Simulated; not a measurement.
# Optical spectrum of Nb3Sn, level by level

Settings are changed, step by step, from a base run on Nb3Sn.

Method: DFT, PBE, plane-wave PAW, default files, scalar-relativistic, independent-particle optical response without local fields.

Report form: the programs' logs are mostly left out.

## 1. The starting structure

It takes space group Pm-3n (No. 223, cubic). Conventional cell: a = 5.282 Å, b = 5.282 Å, c = 5.282 Å, α = 90.00°, β = 90.00°, γ = 90.00°. Nearest to Sn lie 12 Nb at 2.95 Å. Nearest to Nb lie 2 Nb at 2.64 Å and 4 Sn at 2.95 Å. Farther neighbours are not listed.

As a file:

```cif
data_structure
_symmetry_space_group_name_H-M 'P 1'
_symmetry_Int_Tables_number 1
_cell_length_a 5.2821
_cell_length_b 5.2821
_cell_length_c 5.2821
_cell_angle_alpha 90.000
_cell_angle_beta 90.000
_cell_angle_gamma 90.000
_cell_volume 147.37
loop_
_atom_site_label
_atom_site_type_symbol
_atom_site_fract_x
_atom_site_fract_y
_atom_site_fract_z
_atom_site_occupancy
Sn1 Sn 0.50000 0.50000 0.50000 1
Sn2 Sn 0.00000 0.00000 0.00000 1
Nb3 Nb 0.00000 0.50000 0.25000 1
Nb4 Nb 0.00000 0.50000 0.75000 1
Nb5 Nb 0.50000 0.25000 0.00000 1
Nb6 Nb 0.75000 0.00000 0.50000 1
Nb7 Nb 0.50000 0.75000 0.00000 1
Nb8 Nb 0.25000 0.00000 0.50000 1
```

## 2. Spectrum

With the density converged, the vertical transitions are summed over the zone.

input.yaml reads:

```yaml
crystal:
  lattice:
    - [5.2821, 0.0, 0.0]
    - [0.0, 5.2821, 0.0]
    - [0.0, 0.0, 5.2821]
  atoms:
    - { symbol: Sn, position: [0.5, 0.5, 0.5] }
    - { symbol: Sn, position: [0.0, 0.0, 0.0] }
    - { symbol: Nb, position: [0.0, 0.5, 0.25] }
    - { symbol: Nb, position: [0.0, 0.5, 0.75] }
    - { symbol: Nb, position: [0.5, 0.25, 0.0] }
    - { symbol: Nb, position: [0.75, 0.0, 0.5] }
    - { symbol: Nb, position: [0.5, 0.75, 0.0] }
    - { symbol: Nb, position: [0.25, 0.0, 0.5] }
kpoints:
  mp_grid: { grid: [4, 4, 4] }
scf:
  occupations: { method: fermi_dirac, width: 0.05 }
hamiltonian:
  xc: pbe
  pseudopotentials: { kind: paw }
output:
  optics:
    e_range: [0, 14]
    de: 0.05
    sigma: 0.15
    drude_damping: 0.05
    nscf_kmesh: { grid: [4, 4, 4] }
    bands: { spectra_wanted_up_to: 14 }
```

On the command line:

```
$ dft run input.yaml --threads 4 --pin off --max-ram 8192MiB --backend cpu --events-out ev --progress --plain --runs-dir out
```

Run time: 42 s. Hardware: 4 threads of AMD EPYC 9R14 (Zen 4), shared host; peak memory 1.5 GiB.

Numbers from this step:

- main peak of the optical conductivity above 1 eV, first axis: 2.815 eV
- Drude plasma energy, first axis: 3.513 eV
- bands summed: 113
- spectra valid up to: 20.38 eV
- program's estimate of the k-sum error in Im epsilon: 0.19 %
- electrons in the f-sum: 73.95

Table of Im ε, any direction by photon energy; read off at these points:

| photon energy (eV) | Im ε, any direction |
| --- | --- |
| 0.50 | 86.5 |
| 0.75 | 47.7 |
| 1.00 | 39.2 |
| 1.25 | 43.2 |
| 1.50 | 33.7 |
| 1.75 | 29.3 |
| 2.00 | 25.6 |
| 2.25 | 23.7 |
| 2.50 | 23.2 |
| 2.75 | 24.0 |
| 3.00 | 21.9 |
| 3.25 | 19.3 |
| 3.50 | 17.9 |
| 3.75 | 17.0 |
| 4.00 | 14.6 |
| 4.25 | 12.0 |
| 4.50 | 10.7 |
| 4.75 | 9.82 |
| 5.00 | 9.31 |
| 5.25 | 10.2 |
| 5.50 | 9.40 |
| 5.75 | 9.34 |
| 6.00 | 9.62 |
| 6.25 | 8.63 |
| 6.50 | 7.60 |
| 6.75 | 7.50 |
| 7.00 | 6.68 |
| 7.25 | 6.80 |
| 7.50 | 6.41 |
| 7.75 | 6.93 |
| 8.00 | 5.23 |
| 8.25 | 4.21 |
| 8.50 | 3.52 |
| 8.75 | 3.28 |
| 9.00 | 3.22 |
| 9.25 | 3.43 |
| 9.50 | 3.53 |
| 9.75 | 3.40 |
| 10.00 | 3.09 |
| 10.25 | 2.90 |
| 10.50 | 2.66 |
| 10.75 | 2.75 |
| 11.00 | 2.67 |
| 11.25 | 2.43 |
| 11.50 | 2.14 |
| 11.75 | 2.10 |
| 12.00 | 1.96 |
| 12.25 | 1.68 |
| 12.50 | 1.71 |
| 12.75 | 1.72 |
| 13.00 | 1.54 |
| 13.25 | 1.36 |
| 13.50 | 1.33 |
| 13.75 | 1.22 |
| 14.00 | 1.04 |

The Im ε, any direction has a distinct peak at 1.25 eV. 

## 3. Functional LDA

Another local or semilocal functional on the same cell shows how much of the result is the choice of functional.

This step: DFT, LDA, plane-wave PAW, default files, scalar-relativistic, independent-particle optical response without local fields.

input.yaml, as its differences from that of step 2:

```diff
@@ -19,3 +19,3 @@
 hamiltonian:
-  xc: pbe
+  xc: lda
   pseudopotentials: { kind: paw }
```

Wall time 43 s (4 threads); peak memory 1.5 GiB.

Read-outs, printed or worked out from the files:

```
main peak of the optical conductivity above 1 eV, first axis : 2.775 eV
Drude plasma energy, first axis                              : 3.512 eV
spectra valid up to                                          : 20.36 eV
program's estimate of the k-sum error in Im epsilon          : 0.2 %
electrons in the f-sum                                       : 74.00
```

The runs together. The Im ε by photon energy; read off at these points:

| photon energy (eV) | base run | functional LDA |
| --- | --- | --- |
| 0.50 | 86.5 | 87.8 |
| 0.75 | 47.7 | 48.2 |
| 1.00 | 39.2 | 40.1 |
| 1.25 | 43.2 | 43.9 |
| 1.50 | 33.7 | 33.5 |
| 1.75 | 29.3 | 29.4 |
| 2.00 | 25.6 | 25.7 |
| 2.25 | 23.7 | 24.0 |
| 2.50 | 23.2 | 23.3 |
| 2.75 | 24.0 | 24.2 |
| 3.00 | 21.9 | 21.9 |
| 3.25 | 19.3 | 19.5 |
| 3.50 | 17.9 | 18.4 |
| 3.75 | 17.0 | 17.1 |
| 4.00 | 14.6 | 14.6 |
| 4.25 | 12.0 | 11.9 |
| 4.50 | 10.7 | 10.9 |
| 4.75 | 9.82 | 9.97 |
| 5.00 | 9.31 | 9.59 |
| 5.25 | 10.2 | 10.4 |
| 5.50 | 9.40 | 9.52 |
| 5.75 | 9.34 | 9.75 |
| 6.00 | 9.62 | 9.73 |
| 6.25 | 8.63 | 8.69 |
| 6.50 | 7.60 | 7.78 |
| 6.75 | 7.50 | 7.52 |
| 7.00 | 6.68 | 6.70 |
| 7.25 | 6.80 | 6.95 |
| 7.50 | 6.41 | 6.72 |
| 7.75 | 6.93 | 6.47 |
| 8.00 | 5.23 | 4.92 |
| 8.25 | 4.21 | 4.06 |
| 8.50 | 3.52 | 3.39 |
| 8.75 | 3.28 | 3.25 |
| 9.00 | 3.22 | 3.14 |
| 9.25 | 3.43 | 3.39 |
| 9.50 | 3.53 | 3.45 |
| 9.75 | 3.40 | 3.31 |
| 10.00 | 3.09 | 2.87 |
| 10.25 | 2.90 | 2.74 |
| 10.50 | 2.66 | 2.55 |
| 10.75 | 2.75 | 2.62 |
| 11.00 | 2.67 | 2.54 |
| 11.25 | 2.43 | 2.31 |
| 11.50 | 2.14 | 2.09 |
| 11.75 | 2.10 | 2.05 |
| 12.00 | 1.96 | 1.94 |
| 12.25 | 1.68 | 1.66 |
| 12.50 | 1.71 | 1.68 |
| 12.75 | 1.72 | 1.68 |
| 13.00 | 1.54 | 1.53 |
| 13.25 | 1.36 | 1.36 |
| 13.50 | 1.33 | 1.32 |
| 13.75 | 1.22 | 1.21 |
| 14.00 | 1.04 | 1.03 |

The conductivity's main peak above 1 eV goes from 2.82 to 2.78 eV and the Drude plasma energy along the first axis stays at 3.51 eV, at about the same cost.

## 4. Functional r2SCAN

Against step 2, at the same geometry, the functional and the cutoff change.

One rung up from the GGA: a meta-GGA.

This step: DFT, r2SCAN, plane-wave PAW, default files, scalar-relativistic, independent-particle optical response without local fields.

input.yaml, as its differences from that of step 3:

```diff
@@ -19,3 +19,3 @@
 hamiltonian:
-  xc: lda
+  xc: r2scan
   pseudopotentials: { kind: paw }
```

Total energies of two functionals don't compare. The cutoff isn't typed and follows the default for these files.

Elapsed: 55 s, on 4 threads; peak memory 1.9 GiB.

Read-outs, printed or worked out from the files:

| Quantity | Value |
| --- | --- |
| main peak of the optical conductivity above 1 eV, first axis | 3.147 eV |
| Drude plasma energy, first axis | 3.651 eV |
| spectra valid up to | 21.48 eV |
| electrons in the f-sum | 77.56 |

The runs together. The Im ε by photon energy; read off at these points:

| photon energy (eV) | base run | functional r2SCAN |
| --- | --- | --- |
| 0.50 | 86.5 | 83.3 |
| 1.00 | 39.2 | 33.7 |
| 1.25 | 43.2 | 37.2 |
| 1.50 | 33.7 | 36.1 |
| 2.00 | 25.6 | 26.2 |
| 2.50 | 23.2 | 21.8 |
| 3.00 | 21.9 | 21.7 |
| 3.50 | 17.9 | 17.1 |
| 4.00 | 14.6 | 15.4 |
| 4.50 | 10.7 | 11.4 |
| 5.00 | 9.31 | 9.02 |
| 5.50 | 9.40 | 8.85 |
| 6.00 | 9.62 | 8.12 |
| 6.50 | 7.60 | 8.86 |
| 7.00 | 6.68 | 7.44 |
| 7.50 | 6.41 | 6.04 |
| 8.00 | 5.23 | 5.94 |
| 8.50 | 3.52 | 5.16 |
| 9.00 | 3.22 | 3.37 |
| 9.50 | 3.53 | 3.35 |
| 10.00 | 3.09 | 3.59 |
| 10.50 | 2.66 | 3.09 |
| 11.00 | 2.67 | 2.87 |
| 11.50 | 2.14 | 2.84 |
| 12.00 | 1.96 | 2.22 |
| 12.50 | 1.71 | 2.05 |
| 13.00 | 1.54 | 1.67 |
| 13.50 | 1.33 | 1.63 |
| 14.00 | 1.04 | 1.29 |

The conductivity's main peak above 1 eV goes from 2.82 to 3.15 eV and the Drude plasma energy along the first axis goes from 3.51 to 3.65 eV, at 1.3 times the base run's time.

## 5. Spin-orbit coupling

Does spin-orbit coupling matter here? It needs spinor wave functions, so it costs several times more.

This step: DFT, PBE, plane-wave PAW, default files, with spin-orbit coupling, independent-particle optical response without local fields.

input.yaml, as its differences from that of step 4:

```diff
@@ -19,4 +19,7 @@
 hamiltonian:
-  xc: r2scan
-  pseudopotentials: { kind: paw }
+  xc: pbe
+  pseudopotentials: { kind: paw_fr }
+magnetization:
+  noncollinear: true
+  spin_orbit: true
 output:
```

The job ended after 9 min (4 threads; peak memory 3.6 GiB; 29 min of CPU time).

Read-outs, printed or worked out from the files:

| Quantity | Value |
| --- | --- |
| main peak of the optical conductivity above 1 eV, first axis | 2.819 eV |
| Drude plasma energy, first axis | 3.399 eV |
| bands summed | 226 |
| spectra valid up to | 20.36 eV |
| program's estimate of the k-sum error in Im epsilon | 0.19 % |
| electrons in the f-sum | 73.96 |

The runs together. Im ε against photon energy; read off at these points:

| photon energy (eV) | base run | spin-orbit coupling |
| --- | --- | --- |
| 0.50 | 86.5 | 86.0 |
| 0.75 | 47.7 | 47.6 |
| 1.00 | 39.2 | 39.3 |
| 1.25 | 43.2 | 43.1 |
| 1.50 | 33.7 | 33.6 |
| 1.75 | 29.3 | 29.2 |
| 2.00 | 25.6 | 25.5 |
| 2.25 | 23.7 | 23.5 |
| 2.50 | 23.2 | 23.1 |
| 2.75 | 24.0 | 23.9 |
| 3.00 | 21.9 | 21.8 |
| 3.25 | 19.3 | 19.2 |
| 3.50 | 17.9 | 17.9 |
| 3.75 | 17.0 | 17.0 |
| 4.00 | 14.6 | 14.6 |
| 4.25 | 12.0 | 12.1 |
| 4.50 | 10.7 | 10.7 |
| 4.75 | 9.82 | 9.86 |
| 5.00 | 9.31 | 9.28 |
| 5.25 | 10.2 | 10.2 |
| 5.50 | 9.40 | 9.45 |
| 5.75 | 9.34 | 9.30 |
| 6.00 | 9.62 | 9.57 |
| 6.25 | 8.63 | 8.61 |
| 6.50 | 7.60 | 7.64 |
| 6.75 | 7.50 | 7.73 |
| 7.00 | 6.68 | 6.34 |
| 7.25 | 6.80 | 6.80 |
| 7.50 | 6.41 | 6.38 |
| 7.75 | 6.93 | 6.87 |
| 8.00 | 5.23 | 5.32 |
| 8.25 | 4.21 | 4.27 |
| 8.50 | 3.52 | 3.51 |
| 8.75 | 3.28 | 3.32 |
| 9.00 | 3.22 | 3.25 |
| 9.25 | 3.43 | 3.41 |
| 9.50 | 3.53 | 3.51 |
| 9.75 | 3.40 | 3.38 |
| 10.00 | 3.09 | 3.10 |
| 10.25 | 2.90 | 2.88 |
| 10.50 | 2.66 | 2.67 |
| 10.75 | 2.75 | 2.74 |
| 11.00 | 2.67 | 2.67 |
| 11.25 | 2.43 | 2.44 |
| 11.50 | 2.14 | 2.16 |
| 11.75 | 2.10 | 2.10 |
| 12.00 | 1.96 | 1.98 |
| 12.25 | 1.68 | 1.69 |
| 12.50 | 1.71 | 1.72 |
| 12.75 | 1.72 | 1.70 |
| 13.00 | 1.54 | 1.55 |
| 13.25 | 1.36 | 1.36 |
| 13.50 | 1.33 | 1.33 |
| 13.75 | 1.22 | 1.21 |
| 14.00 | 1.04 | 1.06 |

The conductivity's main peak above 1 eV stays at 2.82 eV and the Drude plasma energy along the first axis goes from 3.51 to 3.40 eV, at 13 times the base run's time.

## 6. Runs side by side

Times are for 4 threads of AMD EPYC 9R14 (Zen 4), shared host. The runs compared:

| no. | run | Drude plasma energy, first axis (eV) | main peak of the optical conductivity above 1 eV, first axis (eV) | time | memory (GiB) |
| --- | --- | --- | --- | --- | --- |
| 1 | spectrum | 3.513 | 2.815 | 42 s | 1.5 |
| 2 | functional LDA | 3.512 | 2.775 | 43 s | 1.5 |
| 3 | functional r2SCAN | 3.651 | 3.147 | 55 s | 1.9 |
| 4 | spin-orbit coupling | 3.399 | 2.819 | 9 min | 3.6 |

## 7. Outcome

| Quantity | Value |
| --- | --- |
| main peak of the optical conductivity above 1 eV, first axis | 2.82 eV |
| Drude plasma energy, first axis | 3.51 eV |

In words: The Drude plasma energy along the first axis moves most in “functional r2SCAN” (+4 %) and “spin-orbit coupling” (-3 %). It changes by under 1 % in “functional LDA”. Along x the bare Drude plasma energy is 3.5 eV; Re ε first rises through zero at 0.93 eV, far lower, because interband transitions screen the carriers. Im ε is 39 there, so the loss peak at that energy is weak. Across the runs of step 6 the Drude plasma energy, first axis runs from 3.40 eV (spin-orbit coupling) to 3.65 eV (functional r2SCAN), while the wall time spans a factor of 13. In the base run ε includes the program's bounded estimate of what the bands above those summed add. The carriers' damping of 0.05 eV is typed, not computed; at 0.8 eV the carriers give 3 % of Im ε along the first axis; the rest comes from the sum over bands, which at low energy also holds close bands and the noise of the mesh. Spin-orbit coupling is left out of the base run although heavy atoms are present. The Fermi-Dirac width of 0.05 eV acts as an electron temperature of 580 K in the carriers' term.

[Logs are printed without paths, hosts, clocks, repeated set-up lines and the standing remarks that a program may print on its own settings, such as how far it seeks lower states.]

[Hosts, paths, dates, database ids (printed as entryN), source tags and the programs' standing remarks are cut or masked in the printed files.]
